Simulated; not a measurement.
**What other settings do to the phonons of HfB (Fm-3m)**

Aim: a phonon run on HfB (Fm-3m) at the usual settings, then tests of other inputs against it.

Program: an electronic-structure code. Level of theory: DFT PBEsol, scalar-relativistic, plane waves, PAW. Results are calculated unless marked as measured.

## 1. Starting point

It takes space group Fm-3m (No. 225, cubic). Conventional cell: a = 4.787 Å, b = 4.787 Å, c = 4.787 Å, α = 90.00°, β = 90.00°, γ = 90.00°. Hf has 6 B at 2.39 Å nearest. Nearest to B lie 6 Hf at 2.39 Å. Farther neighbours are not listed.

## 2. Zone-centre response

The cell comes from relaxations at this level that are not shown. The zone centre comes first: it holds the modes that light can see, as far as symmetry allows. No field response is asked, since the mesh shows no gap.

Contents of input.yaml:

```yaml
crystal:
  lattice:
    - [0.0, 2.393636569, 2.393636569]
    - [2.393636569, 0.0, 2.393636569]
    - [2.393636569, 2.393636569, 0.0]
  atoms:
    - { symbol: Hf, position: [0.5, 0.5, 0.5] }
    - { symbol: B, position: [0.0, 0.0, 0.0] }
kpoints:
  mp_grid: { grid: [16, 16, 16] }
hamiltonian:
  xc: pbesol
scf:
  occupations: { method: methfessel_paxton, width: 0.15 }
output:
  eigenvalues: true
phonons:
  method: dfpt
```

Command:

```bash
> dft run input.yaml --threads 4 --pin off --max-ram 7168MiB --backend cpu --events-out ev --progress --plain --runs-dir out
```

Numbers of over 12 decimals in the logs are rounded to 6 here.

Output:

```text
Engine: dft, aarch64-unknown-linux-gnu
Pseudopotentials: kind: paw
Pseudopotential: Hf, paw, valence charge 26, recommended cutoff 420 eV (normal), Hf.paw
Pseudopotential: B, paw, valence charge 3, recommended cutoff 420 eV (normal), B.paw
Functional definition: PBEsol
  exchange = pbesol_x
  correlation = pbesol_c
Crystal: 2 atoms, lattice volume = 27.429 Å³
Basis set: ecut = 420 eV, 531 PW (Γ), exchange–correlation on 48×48×48 points (8 copies of the dense FFT grid, shifted against one another)
Bands: 19, of which v1, the nominal top of the filled ones, is band 15 counted from 1 (14 counted from 0)
Symmetry: 48 space group operations
k-points: 349 of 4096 (irreducible under 8 space group operations, time reversal used)
Non-local potential: Hf, projectors of the file, l = 0: 3, l = 1: 2, l = 2: 2, l = 3: 3
Non-local potential: B, projectors of the file, l = 0: 2, l = 1: 2, l = 2: 1
PAW form: soft (Blöchl's): semilocal exchange-correlation on the pseudo side does not see the compensation charge
PAW frozen core: Hf, regenerated for the run's functional, and the local potential with it (the file was generated under x = pbe(κ = 0.804, μ = 0.219515), c = pbe(β = 0.066725))
PAW frozen core: B, regenerated for the run's functional, and the local potential with it (the file was generated under x = pbe(κ = 0.804, μ = 0.219515), c = pbe(β = 0.066725))
PAW one-centre angular grid: Hf, 590 points (default); XC on 64 Gauss nodes
PAW one-centre angular grid: B, 110 points (default); XC on 64 Gauss nodes
Initial density: superposition of atomic densities (neutral atoms: chi_scale 0, normalization atom), corrected by the library's trained network
Initial wavefunctions: pseudopotential atomic-orbital guess
Functional: x = pbesol(κ = 0.804, μ = 0.123457), c = pbesol(β = 0.046)
SCF iter   1: F=—  HF=-15751.567428 eV  |F-HF|=—  |Δ(HF+E_count)|=         —  Δρ=5.46e-3  dr2=1.13e-2  ethr=1.77e-3  ⟨swp⟩=4.1  Hψ=25908  notcnv=0
preconditioner: auto → Kerker (q_TF=auto, 2.754 Å⁻¹)  [metal: Δε(μ)=0.044 eV  Ē_g=17.784 eV  σ=0.150 eV  W_gap=0.24  n_scr=14 (ndim 8)  ℏωp=36.8 eV  f_vac=0.000  D(μ)=0.80/eV (n_scr^D=8)]
SCF iter   2: F=—  HF=-15751.564865 eV  |F-HF|=—  |Δ(HF+E_count)|=   2.56e-3  S|Δr|=    0.00e0  Δρ=2.98e-3  dr2=3.34e-3  ethr=3.88e-5  ⟨swp⟩=1.0  Hψ=9425  notcnv=0
SCF iter   3: F=—  HF=-15751.563876 eV  |F-HF|=—  |Δ(HF+E_count)|=   9.89e-4  S|Δr|=    0.00e0  Δρ=5.64e-4  dr2=9.91e-5  ethr=1.15e-5  ⟨swp⟩=2.0  Hψ=7696  notcnv=0  defer=6
SCF iter   4: F=—  HF=-15751.563854 eV  |F-HF|=—  |Δ(HF+E_count)|=   2.26e-5  S|Δr|=    0.00e0  Δρ=2.93e-4  dr2=1.82e-5  ethr=3.42e-7  ⟨swp⟩=2.0  Hψ=11562  notcnv=0  defer=6
SCF iter   5: F=—  HF=-15751.563836 eV  |F-HF|=—  |Δ(HF+E_count)|=   1.71e-5  S|Δr|=    0.00e0  Δρ=9.73e-5  dr2=2.13e-6  ethr=6.29e-8  ⟨swp⟩=2.1  Hψ=9533  notcnv=0  defer=4
SCF iter   6: F=—  HF=-15751.563835 eV  |F-HF|=—  |Δ(HF+E_count)|=   1.47e-6  S|Δr|=    0.00e0  Δρ=2.66e-5  dr2=1.57e-7  ethr=7.34e-9  ⟨swp⟩=2.0  Hψ=9127  notcnv=0  defer=4
SCF iter   7: F=—  HF=-15751.563835 eV  |F-HF|=—  |Δ(HF+E_count)|=   3.49e-8  S|Δr|=    0.00e0  Δρ=4.72e-6  dr2=4.49e-9  ethr=5.41e-10  ⟨swp⟩=2.5  Hψ=10354  notcnv=0  defer=4
SCF iter   8: F=—  HF=-15751.563835 eV  |F-HF|=—  |Δ(HF+E_count)|=  3.42e-10  S|Δr|=    0.00e0  Δρ=1.10e-6  dr2=2.26e-10  ethr=1.55e-11  ⟨swp⟩=2.0  Hψ=11343  notcnv=0  defer=4
SCF iter   9: F=-15751.563835 eV  HF=-15751.563835 eV  |F-HF|=5.46e-12  |Δ(HF+E_count)|=  1.67e-10  S|Δr|=    0.00e0  Δρ=1.43e-7  dr2=2.98e-12  ethr=1.00e-12  ⟨swp⟩=4.6  Hψ=34071  notcnv=0
SCF 1 converged in 9 iterations: F = -15751.563835 eV  dr2 = 2.98e-12
  greatest PAW one-centre occupation: 0.998 electrons in one spin orbital (limit 2), on the Hf atom at site 0 (counted from 0), in its partial waves of l = 3
DFPT response loops at Γ: preconditioner auto → Kerker (q_TF=auto, 2.754 Å⁻¹) (partly filled bands, converged f_vac=0.000); β = 1.00, the filter's whole step (`scf.mixing.beta` (0.50) is not read by the response loops under this deck's `scf.mixing.preconditioner`; to damp them name `kerker` or `kerker_dos`, under which they read `scf.mixing.beta`, and type it under 1.00, their step now; both keys bind the ground state too); Broyden in place of MSR1
SCF converged after 9 iterations
Stability not checked: this state was not tested for a lower state beside it, because cold or Methfessel-Paxton smearing, or corrected tetrahedra, fill the levels in a way that the test cannot read (fill_not_monotonic; see scf.lower_state_search)
Free energy (F): -15751.563835 eV
Harris-Foulkes:  -15751.563835 eV  (|F-HF|=5.46e-12)
Internal energy: -15751.565222 eV  (E = F + TS)
E sigma→0 (E₀):  -15751.564182 eV
Entropy (-TS):   0.001387 eV (0.694 meV/atom)
Fermi energy:    17.398539 eV
Step filling:    the computed levels leave a gap of 0.0053 eV = 0.0 smearing widths at the electron count; against every level under it full and every level over it empty, smearing changes F+E_penalty+E_count by +0.390 meV and its σ→0 estimate by +0.043 meV
--- Per-component energies (eV) ---
  E_band       = 46.134089
  E_kinetic    = 471.001257
  E_local      = -5301.833750  (includes V_loc(G=0)·N_el)
  E_nonlocal   = -1225.394003
  E_hartree    = 2495.330914
  E_xc         = -329.764529
  E_vxc        = -304.220822  (∫ρ·V_xc dr)
  E_paw        = -6883.148365  (= ΣΔE_a)
  E_vpaw       = 1415.919526  (= ΣTr[D̂ρ^β])
  E_aug_tail   = -0.000004  (compensation charges beyond the density's cutoff)
  E_ewald      = -4979.022545
  E_core_change = 1.265803  (= ΣΔE_core)
  E_smearing   = 0.001387  (= −TS)
  E_closure    = 0.000000  (closes the sum)
  Σ components = -15751.563835   (vs F -15751.563835, Δ=0.00e0)
--- Band table (eV; the first three rows and the last of 349) ---
  k-point 0: bands = [... 11 lower, 8.1898, 19.4191, 19.4191, 19.4191, 21.1392, 21.1392, 21.1392, 21.1711]
  k-point 1: bands = [... 11 lower, 8.2897, 19.0515, 19.3597, 19.3597, 20.2706, 20.2706, 21.3233, 22.2982]
  k-point 2: bands = [... 11 lower, 8.5828, 18.2645, 18.8293, 18.8293, 20.1280, 20.1280, 21.6158, 23.5597]
  k-point 348: bands = [... 11 lower, 11.9093, 16.0285, 16.0285, 16.1609, 22.3888, 22.3888, 24.3051, 24.3599]
--- Phonons (Γ-DFPT): 2 representative perturbations + reference, on 349 of 4096 k-points (Σ response iterations 7) ---
  k mesh reduced under 8 symmetry operations, with k and −k counted as one. Each operation leaves every solved perturbation unchanged. A smaller set is not used because it would not reduce the number of displacements times k-points to solve
  ASR residual: 3.408e-6 → 0.000e0 eV/Å²; symmetrization residual: 8.801e-8 eV/Å²
  ASR residual per site (eV/Å²): 6.13e-7 3.41e-6
  Γ frequencies (cm⁻¹): 0.00 0.00 0.00 469.60 469.60 469.60
  non-analytic LO–TO correction: not included (Born effective charges unavailable; polar crystals: no LO–TO splitting at Γ)
```

Run time: 29 s. Hardware: 4 threads of Arm Neoverse N1, shared host; peak memory 0.81 GiB; 94 s of CPU time.

The column dr2 measures how far the density is from self-consistency, as an energy; F and HF (Harris–Foulkes) agree once it is small.

This step gave:

```
volume per atom                                         : 13.71 Å³
gap on the k-mesh                                       : 0 eV
sum-rule residual before enforcement                    : 3.41e-6 eV/Å²
point group                                             : m-3m
highest optical mode at the zone centre (no LO-TO term) : 469.6 cm⁻¹
lowest optical zone-centre mode                         : 469.6 cm⁻¹
```

Patterns of degenerate modes are one choice out of their space. Modes at Γ, with each element's share of the kinetic energy:

| mode | frequency (cm⁻¹) | symmetry | Hf % | B % |
| --- | --- | --- | --- | --- |
| 1 | 0.0 | acoustic | 94 | 6 |
| 2 | 0.0 | acoustic | 94 | 6 |
| 3 | 0.0 | acoustic | 94 | 6 |
| 4 | 469.6 | T1u | 6 | 94 |
| 5 | 469.6 | T1u | 6 | 94 |
| 6 | 469.6 | T1u | 6 | 94 |

Displacements in mode 6 (469.6 cm⁻¹), the largest set to 1:
```
Hf1  0.00  0.00 -0.06
B2   0.00  0.00  1.00
```

Before it was imposed, the acoustic sum rule was missed by 3.4e-6 eV/Å². Small misses are needed for a sound result but don't prove that mesh and cutoff are converged. The lowest optical mode is real, 470 cm⁻¹.

## 3. Response at finite wavevector

Stability and thermal properties need the whole zone. Linear response on a 4×4×4 q mesh gives force constants as far as a supercell of that size would.

input.yaml, as its differences from that of step 2:

```diff
@@ -18 +18,8 @@
   method: dfpt
+  qmesh: [4, 4, 4]
+  temperatures: { t_max: 1000, t_step: 50 }
+  qpath:
+    path:
+      - [[0.0, 0.0, 0.0], [0.5, 0.0, 0.5], [0.625, 0.25, 0.625]]
+      - [[0.375, 0.375, 0.75], [0.0, 0.0, 0.0], [0.5, 0.5, 0.5], [0.5, 0.25, 0.75], [0.5, 0.0, 0.5]]
+    npoints: 10
```

Output:

```text
[...]
Crystal: 2 atoms, lattice volume = 27.429 Å³
Basis set: ecut = 420 eV, 531 PW (Γ), exchange–correlation on 48×48×48 points (8 copies of the dense FFT grid, shifted against one another)
Bands: 19, of which v1, the nominal top of the filled ones, is band 15 counted from 1 (14 counted from 0)
Symmetry: 48 space group operations
k-points: 145 of 4096
[...]
SCF iter   1: F=—  HF=-15751.567449 eV  |F-HF|=—  |Δ(HF+E_count)|=         —  Δρ=5.46e-3  dr2=1.13e-2  ethr=1.77e-3  ⟨swp⟩=4.1  Hψ=10775  notcnv=0
[...]
SCF iter   9: F=-15751.563835 eV  HF=-15751.563835 eV  |F-HF|=0.00e0  |Δ(HF+E_count)|=  1.44e-10  S|Δr|=    0.00e0  Δρ=1.40e-7  dr2=2.98e-12  ethr=1.00e-12  ⟨swp⟩=4.9  Hψ=14043  notcnv=0
SCF 1 converged in 9 iterations: F = -15751.563835 eV  dr2 = 2.98e-12
[...]
phonons: the bands overlap, so this run is a metal and interpolates without the dipole-dipole term. If the crystal is really an insulator or semiconductor, its LO-TO splitting is missing
NSCF: frozen V_eff on 145 k-points
[...]
DFPT response loops at q = (0, 0, 0) (fractional): preconditioner auto → Kerker (q_TF=auto, 2.754 Å⁻¹) (partly filled bands, converged f_vac=0.000); β = 1.00, the filter's whole step (`scf.mixing.beta` (0.50) is not read by the response loops under this deck's `scf.mixing.preconditioner`; to damp them name `kerker` or `kerker_dos`, under which they read `scf.mixing.beta`, and type it under 1.00, their step now; both keys bind the ground state too); Broyden in place of MSR1
[...]
SCF converged after 9 iterations
[...]
Free energy (F): -15751.563835 eV
[...]
Internal energy: -15751.565222 eV  (E = F + TS)
E sigma→0 (E₀):  -15751.564182 eV
Entropy (-TS):   0.001387 eV (0.694 meV/atom)
Fermi energy:    17.398539 eV
[...]
--- Band table (eV; the first three rows and the last of 145) ---
  k-point 0: bands = [... 11 lower, 8.1898, 19.4191, 19.4191, 19.4191, 21.1392, 21.1392, 21.1392, 21.1711]
  k-point 1: bands = [... 11 lower, 8.2897, 19.0515, 19.3597, 19.3597, 20.2706, 20.2706, 21.3233, 22.2982]
  k-point 2: bands = [... 11 lower, 8.5828, 18.2645, 18.8293, 18.8293, 20.1280, 20.1280, 21.6158, 23.5597]
  k-point 144: bands = [... 11 lower, 11.9093, 16.0285, 16.0285, 16.1609, 22.3888, 22.3888, 24.3051, 24.3599]
--- Phonons (Γ-DFPT): 2 representative perturbations + reference (Σ response iterations 6) ---
  ASR residual: 1.039e-5 → 0.000e0 eV/Å²; symmetrization residual: 2.146e-8 eV/Å²
  ASR residual per site (eV/Å²): 2.94e-6 1.04e-5
  Γ frequencies (cm⁻¹): 0.00 0.00 0.00 469.60 469.60 469.60
--- Phonons (arbitrary-q DFPT): 8 irreducible q on the 4×4×4 mesh ---
  q = [0.0000, 0.0000, 0.0000] (star 1, of the zone-centre solve; hermiticity 5.19e-9, symmetrization 4.39e-13): -0.00 -0.00 0.00 469.60 469.60 469.60
  q = [0.0000, 0.0000, 0.2500] (star 8, 2 solved perturbations on 2176 of 4096 k-point pairs; hermiticity 2.06e-8, symmetrization 2.61e-12): 100.03 100.03 129.15 483.05 483.05 508.70
[...]
q = [0.0000, 0.2500, 0.2500] (star 6, 4 solved perturbations in 3616 linear systems a pass and spin channel, the states on 1160 of 4096 k-point pairs; hermiticity 2.06e-8, symmetrization 2.21e-13): 74.31 74.31 149.05 490.41 500.97 500.97
[...]
sum rule: each row above includes the acoustic sum rule's correction from the zone centre's row sums; it moved no ω² by more than (0.51 cm⁻¹)²
  mesh force constants: q→R imaginary residual 3.34e-18; ASR residual 1.039e-5 → 0.000e0 eV/Å²; symmetrization residual 1.978e-15 eV/Å²
  interpolated dispersion: 62 rows × 6 modes
  density of states and harmonic sums: on the 24×24×24 q-mesh, interpolated from the force constants of a 4×4×4 supercell (no non-analytic term)
  largest difference from the sums on the solved wave vectors: F 1.23e-2 eV, S 1.63e-5 and C_V 4.02e-6 eV/K
  zero-point energy: 0.116849 eV/cell   skipped modes (ω ≤ 0): 3   left out of the sums: 3.62e-5 of the cell's modes: C_V's classical limit lies that fraction below 3 k_B per atom; for a crystal, a wire or a layer, F and S can be off by more, and a phonons.interpolated_qmesh denser along its periods is the remedy for the sampling
```

Run time: 17 min. Hardware: 4 threads; peak memory 4.7 GiB; 62 min of CPU time.

This step gave:

| Quantity | Value |
| --- | --- |
| sum-rule residual before enforcement | 1.04e-5 eV/Å² |
| lowest frequency on the path | 0 cm⁻¹ |
| highest frequency on the path or at a solved wavevector | 575.9 cm⁻¹ |
| mean frequency | 314.2 cm⁻¹ |
| Debye temperature (second moment) | 678 K |
| logarithmic mean frequency | 251.4 cm⁻¹ |
| lowest mode on the q mesh (acoustic modes at Γ apart) | 74.31 cm⁻¹ |
| zero-point energy per atom | 58.42 meV |
| heat capacity at 300 K | 19.98 J/(mol atoms K) |
| vibrational entropy at 300 K | 23.09 J/(mol atoms K) |
| edges of the widest gap between branches, on path and mesh | 159.3, 451 cm⁻¹ |

Frequencies (cm⁻¹) solved at each irreducible wavevector; negative means imaginary. Frequencies by wavevector, by row:

| q in reciprocal lattice units | star | mode 1 | mode 2 | mode 3 | mode 4 | mode 5 | mode 6 |
| --- | --- | --- | --- | --- | --- | --- | --- |
| 0 0 0 | 1 | 0 | 0 | 0 | 469.6 | 469.6 | 469.6 |
| 0 0 0.25 | 8 | 100 | 100 | 129.2 | 483.1 | 483.1 | 508.7 |
| 0 0 -0.5 | 4 | 146.6 | 148.3 | 148.3 | 461.7 | 461.7 | 497.1 |
| 0 0.25 0.25 | 6 | 74.3 | 74.3 | 149.1 | 490.4 | 501 | 501 |
| 0 0.25 -0.5 | 24 | 129.9 | 137.5 | 155.7 | 484.8 | 495.4 | 542.4 |
| 0 0.25 -0.25 | 12 | 111.1 | 145.3 | 147.8 | 451.1 | 490.4 | 518.4 |
| 0 -0.5 -0.5 | 3 | 120.7 | 120.7 | 159.3 | 488.7 | 488.7 | 575.9 |
| 0.25 -0.5 -0.25 | 6 | 140 | 140 | 145.9 | 453.2 | 525.3 | 525.3 |

Symmetry leaves 8 wavevectors to solve. The lowest mode among them, the acoustic zeros apart, lies at q = (0, 0.25, 0.25) and is real, 74.3 cm⁻¹.

## 4. Test: Fermi-Dirac smearing 1 eV

The change under test: Fermi-Dirac smearing 1 eV. Smearing changes how the states near the Fermi level or the gap screen a displacement. Against the base run the input also has a 2×2×2 q mesh and a cap on SCF iterations.

input.yaml, as its differences from that of step 3:

```diff
@@ -13,3 +13,4 @@
 scf:
-  occupations: { method: methfessel_paxton, width: 0.15 }
+  occupations: { method: fermi_dirac, width: 1.0 }
+  max_iter: 90
 output:
@@ -18,3 +19,3 @@
   method: dfpt
-  qmesh: [4, 4, 4]
+  qmesh: [2, 2, 2]
   temperatures: { t_max: 1000, t_step: 50 }
```

Output:

```text
band count auto-derived: 24 (N_el = 29.0; filled up to band 15; 19 by the electrons, moments and atoms)
Engine: dft, aarch64-unknown-linux-gnu
Pseudopotentials: kind: paw
Pseudopotential: Hf, paw, valence charge 26, recommended cutoff 420 eV (normal), Hf.paw
Pseudopotential: B, paw, valence charge 3, recommended cutoff 420 eV (normal), B.paw
Functional definition: PBEsol
  exchange = pbesol_x
  correlation = pbesol_c
Crystal: 2 atoms, lattice volume = 27.429 Å³
Basis set: ecut = 420 eV, 531 PW (Γ), exchange–correlation on 48×48×48 points (8 copies of the dense FFT grid, shifted against one another)
Bands: 24, of which v1, the nominal top of the filled ones, is band 15 counted from 1 (14 counted from 0)
Symmetry: 48 space group operations
k-points: 145 of 4096
Non-local potential: Hf, projectors of the file, l = 0: 3, l = 1: 2, l = 2: 2, l = 3: 3
Non-local potential: B, projectors of the file, l = 0: 2, l = 1: 2, l = 2: 1
PAW form: soft (Blöchl's): semilocal exchange-correlation on the pseudo side does not see the compensation charge
PAW frozen core: Hf, regenerated for the run's functional, and the local potential with it (the file was generated under x = pbe(κ = 0.804, μ = 0.219515), c = pbe(β = 0.066725))
PAW frozen core: B, regenerated for the run's functional, and the local potential with it (the file was generated under x = pbe(κ = 0.804, μ = 0.219515), c = pbe(β = 0.066725))
PAW one-centre angular grid: Hf, 590 points (default); XC on 64 Gauss nodes
PAW one-centre angular grid: B, 110 points (default); XC on 64 Gauss nodes
Initial density: superposition of atomic densities (neutral atoms: chi_scale 0, normalization atom), corrected by the library's trained network
Initial wavefunctions: pseudopotential atomic-orbital guess
Functional: x = pbesol(κ = 0.804, μ = 0.123457), c = pbesol(β = 0.046)
SCF iter   1: F=—  HF=-15753.261351 eV  |F-HF|=—  |Δ(HF+E_count)|=         —  Δρ=6.44e-3  dr2=1.46e-2  ethr=1.77e-3  ⟨swp⟩=4.8  Hψ=13410  notcnv=0
preconditioner: auto → Kerker (q_TF=auto, 2.754 Å⁻¹)  [metal: Δε(μ)=0.006 eV  Ē_g=22.402 eV  σ=1.000 eV  W_gap=0.00  n_scr=14 (ndim 8)  ℏωp=36.8 eV  f_vac=0.000  D(μ)=0.97/eV (n_scr^D=8)]
SCF iter   2: F=—  HF=-15753.258083 eV  |F-HF|=—  |Δ(HF+E_count)|=   3.27e-3  Δρ=3.43e-3  dr2=3.57e-3  ethr=5.04e-5  ⟨swp⟩=1.0  Hψ=4640  notcnv=0
SCF iter   3: F=—  HF=-15753.257389 eV  |F-HF|=—  |Δ(HF+E_count)|=   6.94e-4  Δρ=7.57e-4  dr2=1.54e-4  ethr=1.23e-5  ⟨swp⟩=2.0  Hψ=4503  notcnv=0
SCF iter   4: F=—  HF=-15753.257166 eV  |F-HF|=—  |Δ(HF+E_count)|=   2.23e-4  Δρ=4.45e-4  dr2=2.61e-5  ethr=5.29e-7  ⟨swp⟩=2.0  Hψ=5589  notcnv=0
SCF iter   5: F=—  HF=-15753.257171 eV  |F-HF|=—  |Δ(HF+E_count)|=   4.30e-6  Δρ=5.73e-5  dr2=6.61e-7  ethr=8.99e-8  ⟨swp⟩=2.5  Hψ=5710  notcnv=0
SCF iter   6: F=—  HF=-15753.257173 eV  |F-HF|=—  |Δ(HF+E_count)|=   2.71e-6  Δρ=1.07e-5  dr2=2.29e-8  ethr=2.28e-9  ⟨swp⟩=2.0  Hψ=5519  notcnv=0
SCF iter   7: F=—  HF=-15753.257173 eV  |F-HF|=—  |Δ(HF+E_count)|=   1.49e-8  Δρ=3.26e-6  dr2=2.34e-9  ethr=7.89e-11  ⟨swp⟩=2.8  Hψ=5924  notcnv=0
SCF iter   8: F=—  HF=-15753.257173 eV  |F-HF|=—  |Δ(HF+E_count)|=   3.34e-9  Δρ=7.31e-7  dr2=1.41e-10  ethr=8.07e-12  ⟨swp⟩=2.7  Hψ=6220  notcnv=0
SCF iter   9: F=—  HF=-15753.257173 eV  |F-HF|=—  |Δ(HF+E_count)|=  9.09e-12  Δρ=1.91e-7  dr2=1.06e-11  ethr=1.00e-12  ⟨swp⟩=2.0  Hψ=5086  notcnv=0
SCF iter  10: F=-15753.257173 eV  HF=-15753.257173 eV  |F-HF|=1.82e-12  |Δ(HF+E_count)|=  3.64e-12  Δρ=2.13e-8  dr2=1.03e-13  ethr=1.00e-12  ⟨swp⟩=4.8  Hψ=12186  notcnv=0
the search or the solves at the SCF's close seem to have found levels that the self-consistency loop had missed (the run counts 1). By its estimate they hold 1.55e-10 electrons. The energies and the density leave them out; if the run goes on with those levels, later outputs use occupations computed again with them
SCF 1 converged in 10 iterations: F = -15753.257173 eV  dr2 = 1.03e-13
[...]
phonons: the bands overlap, so this run is a metal and interpolates without the dipole-dipole term. If the crystal is really an insulator or semiconductor, its LO-TO splitting is missing
NSCF: frozen V_eff on 145 k-points
NSCF: frozen V_eff on 349 k-points
DFPT response loops at q = (0, 0, 0) (fractional): preconditioner auto → Kerker (q_TF=auto, 2.754 Å⁻¹) (partly filled bands, converged f_vac=0.000); β = 1.00, the filter's whole step (`scf.mixing.beta` (0.50) is not read by the response loops under this deck's `scf.mixing.preconditioner`; to damp them name `kerker` or `kerker_dos`, under which they read `scf.mixing.beta`, and type it under 1.00, their step now; both keys bind the ground state too); Broyden in place of MSR1
NSCF: frozen V_eff on 2196 k-points
DFPT response loops at q = (0, 0, -0.5) (fractional): mixed as the last ones told, above
```

Wall time 85 s (4 threads); peak memory 2 GiB.

The run was cut off at the time limit after its SCF cycle had converged; no result of it is taken.

The program's message: “Warning: RAYON”

The fault put into the input: a smearing of electronvolts.

(Part 1 of 2 ends here.)

[Logs are printed without paths, hosts, clocks, repeated set-up lines and the standing remarks that a program may print on its own settings, such as how far it seeks lower states.]

[Hosts, paths, dates, database ids (printed as entryN), source tags and the programs' standing remarks are cut or masked in the printed files.]
